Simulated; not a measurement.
# Charge state 0 of Cr_Li in LiF (Fm-3m), part 2 of 2

How does the lattice of LiF (Fm-3m) respond to Cr_Li at charge 0, and which states lie at the filling edge? The model is a cell of 54 host atoms with 1 Li taken out and 1 Cr put in.

Plane-wave PAW DFT, PBEsol; relaxation and single points of a defect supercell.

So far: The starting structure; Relaxing the atoms, PBEsol.

In doubt: warnings of the run leave room for a lower electronic state (step 2), so energies may not be the lowest and differences between runs may mislead.

**2. Relaxing the atoms, PBEsol (continued)**

Level of this step: plane-wave PAW DFT, PBEsol; relaxation of all atoms of a defect supercell; PAW set soft_1.

The steps of the relaxation:

```
step  energy less that of the first step (eV)  largest force component (eV/Å)
   1                                   0.0000                          2.1719
   2                                  -0.5485                          1.1206
   3                                  -0.6139                          0.6299
   4                                  -0.8346                          0.0852
   5                                  -0.8263                          0.2034
   6                                  -0.8427                          0.0456
   7                                  -0.8439                          0.0446
   8                                  -0.8461                          0.0160
   9                                  -0.8466                          0.0072
```

Relaxation step 5 was tried and not accepted.

The atoms that moved most (Å, from the sites as typed, ahead of the random displacement, the mean shift of all atoms taken out):

```
atom      dx      dy      dz  length
 F46  -0.001   0.116  -0.016   0.117
 F32   0.001  -0.115   0.016   0.117
 F28   0.001   0.016  -0.115   0.116
 F50  -0.001  -0.016   0.115   0.116
 F34   0.110   0.000  -0.001   0.110
 F44  -0.110   0.000   0.001   0.110
Li21   0.014  -0.015   0.014   0.025
Li13  -0.013  -0.014   0.014   0.024
```

The largest force component ends at 0.0072 eV/Å, within the tolerance of 0.02 eV/Å. The energy fell by 0.85 eV, counted from the randomly displaced start.

Neighbours of Cr51 at the end:

```
atom  distance (Å)
 F34         2.113
 F44         2.113
 F50         2.118
 F28         2.119
 F46         2.119
 F32         2.119
Li39         2.845
Li15         2.845
Li33         2.845
Li53         2.845
Li49         2.845
Li45         2.846
Li47         2.850
Li37         2.850
Li35         2.853
 Li9         2.853
```

**3. Levels and charges at this geometry**

Defect states can disperse in a cell of this size, so the energy is taken again at a 2×2×2 shifted mesh, on the relaxed structure. This run also reports how far each state near the gap is spread, and the spin density at the nuclei.

The sampling is now a 2×2×2 shifted mesh.

Input file q0_M1.point/input.yaml:

```yaml
crystal:
  checkpoint: "../q0_M1.relax.run"
  host: checkpoint
basis:
  ecutwfc: 420
  xc_grid: 2
hamiltonian:
  xc: pbesol
  pseudopotentials: { kind: paw, paw: { folder: soft_1 }, xc_functional: pbe }
kpoints:
  mp_grid: { grid: [2, 2, 2], shift: [0.5, 0.5, 0.5] }
magnetization:
  spin_polarized: true
  initial_magnetization: 1
  spin_locking: { lock_magnetization: hard }
scf:
  occupations: { method: fermi_dirac, width: 0.01 }
  max_iter: 80
output:
  forces: true
  eigenvalues: true
  charged_corrections:
    epsilon: 2.09
    static_epsilon: 9.46
    defect_position: [0.666667, 0.666667, 0.333333]
  eigenstates: { localisation: true }
  populations: true
  efg: {}
checkpoint:
  read: "../q0_M1.relax.run"
  write: "../q0_M1.point.run"
  compress: false
  write_wavefunctions: false
  write_every: 100000
```

Command:

```sh
dft run input.yaml --threads 4 --pin off --max-ram 7536MiB --backend cpu --events-out ev --progress --plain --runs-dir out
```

Numbers of over 12 decimals in the logs are rounded to 6 here.

Log:

```text
[...]
crystal.checkpoint: the structure is that of <dir>, a `relax` run, at its step 9: its result, under pbesol at a charge of 0 e; 54 atoms read, 1 with a starting moment; crystal.structure_sha256 for this input is
[...]
Crystal: 54 atoms, lattice volume = 434.138 Å³
Basis set: ecut = 420 eV, 8441 PW (Γ), exchange–correlation on 120×120×120 points (8 copies of the dense FFT grid, shifted against one another)
Bands: 195, of which v1, the nominal top of the filled ones, is band 141 counted from 1 (140 counted from 0)
Symmetry: 1 space group operations
[...]
k-points: 4 of 8 (time reversal used)
[...]
Starting moments: Σ|m| = 1 μB on 1 of 54 sites; this step starts from the density that it was given
[...]
iter 1 solved again at ethr=7.31e-7 eV; its pass at ethr=3.10e-3 eV (dr2=2.05e-3 eV) is discarded
[...]
SCF iter  34: F=-30315.421143 eV  HF=-30315.421164 eV  |F-HF|=2.09e-5  |Δ(HF+E_count)|=   8.88e-6  Δρ=2.43e-4 (↑2.43e-4 ↓2.24e-4)  dr2=1.80e-4  dr2_m=6.88e-5  M=1.000 μB ∫|m|=1.345 μB  ethr=1.00e-12  ⟨swp⟩=4.8  Hψ=6707  notcnv=0
[...]
iteration 34: the SCF's residuals had fallen too slowly under its mixing. It goes on by minimising its free energy, and can end on another state than longer mixing would; [...]
SCF iter  35: F=—  HF=-30315.421456 eV  |F-HF|=—  |Δ(HF+E_count)|=   2.92e-4  Δρ=6.39e-5 (↑3.08e-5 ↓6.39e-5)  dr2=4.41e-6  dr2_m=7.95e-6  M=1.000 μB ∫|m|=1.332 μB  ethr=1.00e-12  ⟨swp⟩=5.4  Hψ=12217  notcnv=0
[...]
SCF iter  40: F=-30315.421825 eV  HF=-30315.421825 eV  |F-HF|=1.09e-9  |Δ(HF+E_count)|=    0.00e0  Δρ=8.29e-7 (↑7.22e-7 ↓8.29e-7)  dr2=3.23e-9  dr2_m=1.39e-9  M=1.000 μB ∫|m|=1.362 μB  ethr=1.00e-12  ⟨swp⟩=1.0  Hψ=5168  notcnv=0
SCF 1 converged in 40 iterations: F = -30315.421825 eV  dr2 = 3.23e-9
[...]
SCF converged after 40 iterations
Stability not told: the SCF's own minimisation came to no verdict on its close, and a probe of this close did not settle it; the lowest value that the minimisation read is 6.9e-2 (residual 9.0e-2): no lower mode is shown, and none is ruled out
Magnetization: 1.0000 μB (141.0000 up, 140.0000 down)
Absolute magnetization: 1.5428 μB (∫|ρ↑−ρ↓|, with the PAW one-centre terms)
[...]
Per-site moments (μB) at R_I (Å): [(-0.000129633, 0.788178), (6.314286036164603e-5, 0.820726), (-1.120878649512501e-6, 0.824344), [... 51 left out ...]
Free energy (F): -30315.421825 eV
[...]
Internal energy: -30315.421825 eV  (E = F + TS)
E sigma→0 (E₀):  -30315.421825 eV
Fermi energy:    9.473434 (↑ 9.453702, ↓ 9.473434) eV
[...]
--- Forces (eV/Å), atoms counted from 1 ---
  atom   1  Li     0.00197136    -0.00054476     0.00129764
  atom   2  F     -0.00315758    -0.00136994     0.00210452
  [... 12 atoms left out ...]
  atom  15  Li    -0.00056547     0.00418086     0.00498947
  [... 12 atoms left out ...]
  atom  28  F     -0.00631297    -0.01140523    -0.02718394
  [... 3 atoms left out ...]
  atom  32  F     -0.00670082    -0.02611793    -0.01258792
  [... 1 atom left out ...]
  atom  34  F      0.04082636     0.00500965     0.00626356
  [... 9 atoms left out ...]
  atom  44  F     -0.04000522    -0.00529126    -0.00650158
  atom  45  Li    -0.00040043     0.00182922    -0.00140418
  atom  46  F      0.00690932     0.02648876     0.01242136
  [... 3 atoms left out ...]
  atom  50  F      0.00589887     0.01145441     0.02818387
  atom  51  Cr    -0.00122213    -0.00077917    -0.00136356
  [... 1 atom left out ...]
  atom  53  Li     0.00054623     0.00270513    -0.00140717
  [... 1 atom left out ...]
  max |Σ_I F_I| component: 2.19e-6 eV/Å
--- PAW observables at the nuclei: V_zz in 10²¹ V/m², potentials from the cell's mean, atoms counted from 1 ---
  [... 28 lines on atoms farther from the defect left out ...]
  atom  15  Li V_zz =    +0.022456   η = 0.7243   by run symmetry: allowed
            electrostatic potential = -167.011600 V   contact ρ = 92.993545 e/Å³   contact ρ_s (e/Å³): all electrons -0.001160, valence -0.001145
  [... 24 lines on atoms farther from the defect left out ...]
  atom  28  F  V_zz =    +3.533682   η = 0.2719   by run symmetry: allowed
[...]
atom  32  F  V_zz =    +3.523545   η = 0.2772   by run symmetry: allowed
[...]
atom  34  F  V_zz =    +3.533440   η = 0.2940   by run symmetry: allowed
[...]
atom  44  F  V_zz =    +3.532514   η = 0.2939   by run symmetry: allowed
[...]
atom  45  Li V_zz =    +0.016759   η = 0.0724   by run symmetry: allowed
[...]
atom  46  F  V_zz =    +3.523771   η = 0.2777   by run symmetry: allowed
[...]
atom  50  F  V_zz =    +3.534565   η = 0.2720   by run symmetry: allowed
[...]
atom  51  Cr V_zz =    +5.616135   η = 0.0697   by run symmetry: allowed
[...]
atom  53  Li V_zz =    +0.016962   η = 0.0947   by run symmetry: allowed
[...]
--- Band table (eV; the first three rows and the last of 8) ---
[...]
[... further k-points left out ...]
--- Löwdin populations: 54 sites ---
  site symbol       q [e]    m [muB]
     0     Li      2.2206    -0.0001
     1      F      7.7196    -0.0000
  [... 12 atoms left out ...]
    14     Li      2.2183     0.0002
  [... 12 atoms left out ...]
    27      F      7.6546     0.0019
  [... 3 atoms left out ...]
    31      F      7.6547     0.0024
  [... 1 atom left out ...]
    33      F      7.6537     0.0031
  [... 9 atoms left out ...]
    43      F      7.6537     0.0031
    44     Li      2.2177     0.0004
    45      F      7.6547     0.0024
  [... 3 atoms left out ...]
    49      F      7.6546     0.0019
    50     Cr     13.6527     0.9807
  [... 1 atom left out ...]
    52     Li      2.2177     0.0004
  [... 1 atom left out ...]
  spilling = 0.005758 (of n_electrons = 281.000000)
```

Wall time 9.2 min (4 threads of Arm Neoverse V1, shared host); peak memory 2.9 GiB; 36 min of CPU time.

Under PBEsol at a 2×2×2 shifted mesh the largest force component on this structure is 0.04 eV/Å.

States next to the filling edge at the first k-point, on the run's own zero (eigenstates.tsv). The participation number counts the atoms that a state is spread over, of 54; bands count from 0.

```
spin  band  energy (eV)  occupation  participation  largest share on  share
down   134        1.270        1.00           22.1               F24   0.08
down   135        1.273        1.00           20.9               F12   0.07
down   136        1.369        1.00           25.4               F38   0.05
down   137        1.373        1.00           25.1               F38   0.05
down   138        9.171        1.00            1.5              Cr51   0.81
down   139        9.184        1.00            1.5              Cr51   0.81
down   140        9.757        0.00            1.5              Cr51   0.80
down   141       10.365        0.00           35.9              Cr51   0.09
down   142       10.610        0.00            1.5              Cr51   0.82
down   143       10.614        0.00            1.5              Cr51   0.82
down   144       11.481        0.00           43.8                F6   0.05
  up   135        1.273        1.00           21.0               F12   0.07
  up   136        1.367        1.00           25.0               F38   0.05
  up   137        1.373        1.00           25.1               F38   0.05
  up   138        7.912        1.00            1.4              Cr51   0.84
  up   139        8.763        1.00            1.5              Cr51   0.82
  up   140        8.767        1.00            1.5              Cr51   0.82
  up   141       10.156        0.00            1.5              Cr51   0.82
  up   142       10.160        0.00            1.4              Cr51   0.83
  up   143       10.261        0.00           29.4              Cr51   0.11
  up   144       11.426        0.00           44.0                F6   0.05
  up   145       11.907        0.00           47.8              Cr51   0.03
```

Under PBEsol at the first k-point of a 2×2×2 shifted mesh, the highest filled state is spin down, spread over 2 of 54 atoms, and the lowest empty one, 0.57 eV above it, is spin down, spread over 2 of 54 atoms.

Löwdin populations of the atoms near the centre, and their excess over far atoms of the same element, which can also hold differences between inequivalent host sites (the log counts sites from 0):

```
atom  distance from the centre (Å)  electrons  excess
Cr51                          0.01     13.653       -
 F44                          2.11      7.654  -0.066
 F46                          2.11      7.655  -0.065
 F34                          2.12      7.654  -0.066
 F50                          2.12      7.655  -0.065
 F28                          2.12      7.655  -0.065
 F32                          2.12      7.655  -0.065
Li15                          2.84      2.218  -0.002
```

The largest moments in the atoms' spheres: Cr51 0.74, F34 0.00, F44 0.00, F46 0.00, F32 0.00, F50 0.00 μB.

Isotropic hyperfine couplings from the contact spin densities (Fermi contact term with core polarisation, no dipolar part), the largest:

```
atom  isotope  distance from the centre (Å)  contact spin density (e/Å³)  A (MHz)
 F28      19F                          2.12                      -0.0637    -39.7
 F50      19F                          2.12                      -0.0637    -39.7
Cr51     53Cr                          0.01                       -0.939     35.2
 F46      19F                          2.11                      -0.0453    -28.2
 F32      19F                          2.12                      -0.0452    -28.2
 F34      19F                          2.12                      -0.0373    -23.2
 F44      19F                          2.11                      -0.0373    -23.2
 F16      19F                          3.46                       0.0134      8.3
  F8      19F                          3.45                       0.0134      8.3
 F52      19F                          3.47                     -0.00463     -2.9
```

**4. Summary of results**

```
charge                                                                 : 0
total moment                                                           : 1.00 μB, locked in the input
energy over the lowest state of this charge, uncorrected               : 1.42 eV
energy gained in the first finished relaxation of this state as set up : 0.85 eV, from the randomly displaced start
largest displacement from the ideal sites                              : 0.12 Å
neighbours of Cr51                                                     : F 2.11, F 2.11, F 2.12, F 2.12, F 2.12, F 2.12 Å
move of Cr51 off its site                                              : 0.00 Å
highest filled state at the first k-point                              : spin down, spread over 2 of 54 atoms
lowest empty state at the first k-point                                : 0.57 eV above it, spin down, spread over 2 of 54 atoms
largest moment in an atom's sphere                                     : 0.74 μB on Cr51
largest contact hyperfine coupling                                     : -40 MHz (19F, F28)
```

What this shows: At charge 0 the cell relaxes by 0.85 eV from its start (a figure that depends in part on that start) in its first finished relaxation; after the last one (PBEsol) atoms stand up to 0.12 Å from the ideal sites; at the first k-point the highest filled state is spread over 2 of 54 atoms and the lowest empty one lies 0.57 eV above it. Another run of this charge, with another spin or start, lies 1.42 eV lower under PBEsol at a 2×2×2 shifted mesh, so this is not the ground state. The energy fell by 0.847 eV from the randomly displaced start; against the sites as typed, F46 ends farthest off, by 0.12 Å, once the mean shift is taken out. Limits: the images are only 8.5 Å apart; PBEsol makes the gap too small and tends to spread out bound carriers.

[Logs are printed without paths, hosts, clocks, repeated set-up lines and the standing remarks that a program may print on its own settings, such as how far it seeks lower states.]

[Hosts, paths, dates, database ids (printed as entryN), source tags and the programs' standing remarks are cut or masked in the printed files.]

[A defect's name tells the site on which it was built; relaxed atoms can leave that site.]

[For some hosts the program warned that the k-mesh of the response run may be too coarse for force constants and the static dielectric constant; such warnings are not shown here.]
